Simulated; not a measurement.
# CdTe: what the settings do to the optical spectrum, part 2 of 2

How far do the settings move the optical read-outs of CdTe? The cell comes from an older database entry, whose edges can differ from later determinations, mostly by under a per cent.

DFT, PBE, plane-wave PAW, default files, scalar-relativistic, independent-particle optical response without local fields.

So far. Step 5 (Scissors of 1.2 eV): ε∞ goes from 9.00 to 7.09, the least direct gap goes from 0.873 to 2.07 eV, the onset goes from 0.951 to 2.07 eV and the main peak goes from 4.53 to 5.73 eV, at about the same cost.

The database entry behind the starting cell differs from later determinations by our own check (an axis about 1.1 % short against later determinations), so it need not match the best structure at ambient conditions.

## 6. Scissors of 1.6 eV (continued)

The Im ε has structure finer than the step of the table below, so its rows give means over 0.5 eV, whole bins alone (the curve runs from 0 to 14 eV). Peaks (eV: height): base run 2.80: 9.83, 4.55: 22.3, 5.80: 10.8; scissors of 1.6 eV 4.40: 9.83, 6.15: 22.3, 7.40: 10.8.

The runs together. The Im ε by photon energy; means over each step:

```tsv
photon energy (eV)	base run	scissors of 1.6 eV
0.5	0.00139	0
1.0	0.750	0
1.5	1.62	0
2.0	2.37	2.4e-5
2.5	5.56	0.491
3.0	8.85	1.51
3.5	7.20	2.17
4.0	7.72	4.31
4.5	17.5	9.07
5.0	10.2	7.41
5.5	7.47	7.23
6.0	8.92	16.2
6.5	5.56	11.8
7.0	4.12	7.25
7.5	2.98	9.24
8.0	2.04	6.08
8.5	1.67	4.29
9.0	1.46	3.29
9.5	1.24	2.09
10.0	0.989	1.78
10.5	0.959	1.49
11.0	0.943	1.29
11.5	0.880	1.03
12.0	0.628	0.957
12.5	0.641	0.931
13.0	0.774	0.929
13.5	0.723	0.660
```

ε∞ goes from 9.00 to 6.67, the least direct gap goes from 0.873 to 2.47 eV, the onset goes from 0.951 to 2.47 eV and the main peak goes from 4.53 to 6.13 eV, at about the same cost.

## 7. Scissors of 2 eV

A scissors shift moves all empty bands up rigidly, as a cheap stand-in for the quasiparticle correction.

Input file input.yaml:

```yaml
crystal:
  lattice:
    - [0.0, 3.205, 3.205]
    - [3.205, 0.0, 3.205]
    - [3.205, 3.205, 0.0]
  atoms:
    - { symbol: Te, position: [0.75, 0.75, 0.75] }
    - { symbol: Cd, position: [0.0, 0.0, 0.0] }
kpoints:
  mp_grid: { grid: [7, 7, 7] }
scf:
  occupations: { method: fixed }
hamiltonian:
  xc: pbe
  pseudopotentials: { kind: paw }
output:
  optics:
    e_range: [0, 14]
    de: 0.05
    sigma: 0.1
    scissors: 2.0
    nscf_kmesh: { grid: [6, 6, 6] }
    bands: { spectra_wanted_up_to: 14 }
```

Launch:

```bash
dft run input.yaml --threads 4 --pin off --max-ram 8192MiB --backend cpu --events-out ev --progress --plain --runs-dir out
```

Numbers of over 12 decimals in the logs are rounded to 6 here.

The log of the run:

```text
[...]
Crystal: 2 atoms, lattice volume = 65.844 Å³
Basis set: ecut = 420 eV, 1243 PW (Γ)
Bands: 22, of which v1, the nominal top of the filled ones, is band 18 counted from 1 (17 counted from 0)
[...]
k-points: 20 of 343 (time reversal used)
[...]
SCF 1 converged in 8 iterations: F = -15235.257238 eV  dr2 = 3.34e-12
[...]
SCF converged after 8 iterations
Free energy (F): -15235.257238 eV
[...]
Fermi energy:    7.939282 eV
[...]
(head of the table of spectra)
# eps_inf(xx yy zz) = 6.311738 6.311738 6.311738
# eps_inf_bands = all
# eps_inf_summed_bands(xx yy zz) = 6.160394 6.160394 6.160394
# eps_inf_completed(xx yy zz) = 6.311738 6.311738 6.311738
# k_sum = mesh_cells
# eps2_relative_error = 0.0037
# eps_inf_relative_error = 0.0038
# f_sum_n_eff(xx yy zz) = 13.919955 13.919955 13.919955 of n_electrons = 36.000000
# f_sum_n_eff_momentum_only(xx yy zz) = 8.533615 8.533615 8.533615
# n_bands = 36
# n_bands_set_by = photon_energy
# valid_up_to_ev = 22.596558
# evaluated_top_ev = 128.600000
# all_electron_strengths = true
# band_completion = completed
# lanczos_steps = 8
# wanted_up_to_ev = 14.000000
# change_inside_cells = 0.0006 (estimated)
```

Wall time 5.8 s (4 threads of Arm Neoverse V2, shared host); peak memory 0.62 GiB; 21 s of CPU time.

This step gave:

```
electronic dielectric constant ε∞, mean over x, y and z (by symmetry where fewer were run)                                                          : 6.312
absorption onset, first axis (α over 10⁴ cm⁻¹, or the direct gap if that lies higher)                                                               : 2.873 eV
main peak of Im epsilon, first axis                                                                                                                 : 6.532 eV
photocurrent from vertical transitions in a film 500 nm thick on a perfect mirror (two passes), AM1.5G, no front reflection, all carriers collected : 2.534 mA/cm²
least direct gap on the mesh                                                                                                                        : 2.873 eV
spectra valid up to                                                                                                                                 : 22.60 eV
```

The Im ε has structure finer than the step of the table below, so its rows give means over 0.5 eV, whole bins alone (the curve runs from 0 to 14 eV). Peaks (eV: height): base run 2.80: 9.83, 4.55: 22.3, 5.80: 10.8; scissors of 2 eV 4.80: 9.82, 6.55: 22.3, 7.80: 10.8.

The runs together. The Im ε by photon energy; means over each step:

```tsv
photon energy (eV)	base run	scissors of 2 eV
0.5	0.00139	0
1.0	0.750	0
1.5	1.62	0
2.0	2.37	0
2.5	5.56	0.00138
3.0	8.85	0.748
3.5	7.20	1.62
4.0	7.72	2.37
4.5	17.5	5.56
5.0	10.2	8.85
5.5	7.47	7.20
6.0	8.92	7.72
6.5	5.56	17.5
7.0	4.12	10.2
7.5	2.98	7.47
8.0	2.04	8.92
8.5	1.67	5.56
9.0	1.46	4.12
9.5	1.24	2.98
10.0	0.989	2.04
10.5	0.959	1.67
11.0	0.943	1.46
11.5	0.880	1.24
12.0	0.628	0.989
12.5	0.641	0.959
13.0	0.774	0.943
13.5	0.723	0.880
```

ε∞ goes from 9.00 to 6.31, the least direct gap goes from 0.873 to 2.87 eV, the onset goes from 0.951 to 2.87 eV and the main peak goes from 4.53 to 6.53 eV, at about the same cost.

## 8. Runs side by side

Times are for 4 threads of Arm Neoverse V2, shared host. The runs compared:

```tsv
no.	run	least direct gap on the mesh (eV)	absorption onset, first axis (α over 10⁴ cm⁻¹, or the direct gap if that lies higher) (eV)	electronic dielectric constant ε∞, mean over x, y and z (by symmetry where fewer were run)	main peak of Im epsilon, first axis (eV)	time	memory (GiB)
1	spectrum	0.8728	0.9508	9.002	4.532	6.2 s	0.62
2	scissors of 0.4 eV	1.273	1.309	8.213	4.932	6 s	0.62
3	scissors of 0.8 eV	1.673	1.683	7.596	5.332	6.1 s	0.61
4	scissors of 1.2 eV	2.073	2.073	7.093	5.732	6 s	0.61
5	scissors of 1.6 eV	2.473	2.473	6.671	6.132	5.9 s	0.61
6	scissors of 2 eV	2.873	2.873	6.312	6.532	5.8 s	0.62
```

## 9. What came out

| Item | Value |
| --- | --- |
| electronic dielectric constant ε∞, mean over x, y and z (by symmetry where fewer were run) (independent particles) | 9.00 |
| absorption onset, first axis (α over 10⁴ cm⁻¹, or the direct gap if that lies higher) | 0.951 eV |
| main peak of Im epsilon, first axis | 4.53 eV |
| photocurrent from vertical transitions in a film 500 nm thick on a perfect mirror (two passes), AM1.5G, no front reflection, all carriers collected | 48.8 mA/cm² |

**Reading.** ε∞ moves most in “scissors of 2 eV” (-30 %), “scissors of 1.6 eV” (-26 %) and “scissors of 1.2 eV” (-21 %). The absorption coefficient passes 10⁴ cm⁻¹ at 0.95 eV, in the infrared, so it absorbs across the visible. Across the runs of step 8 the least direct gap on the mesh runs from 0.873 eV (spectrum) to 2.87 eV (scissors of 2 eV). Excitons and phonon-assisted transitions are missing, and so are local fields; PBE gaps are as a rule too small, which pulls the onset down and ε∞ up. In the base run ε includes the program's bounded estimate of what the bands above those summed add. Spin-orbit coupling is left out although heavy atoms are present.

[Logs are printed without paths, hosts, clocks, repeated set-up lines and the standing remarks that a program may print on its own settings, such as how far it seeks lower states.]

[Hosts, paths, dates, database ids (printed as entryN), source tags and the programs' standing remarks are cut or masked in the printed files.]
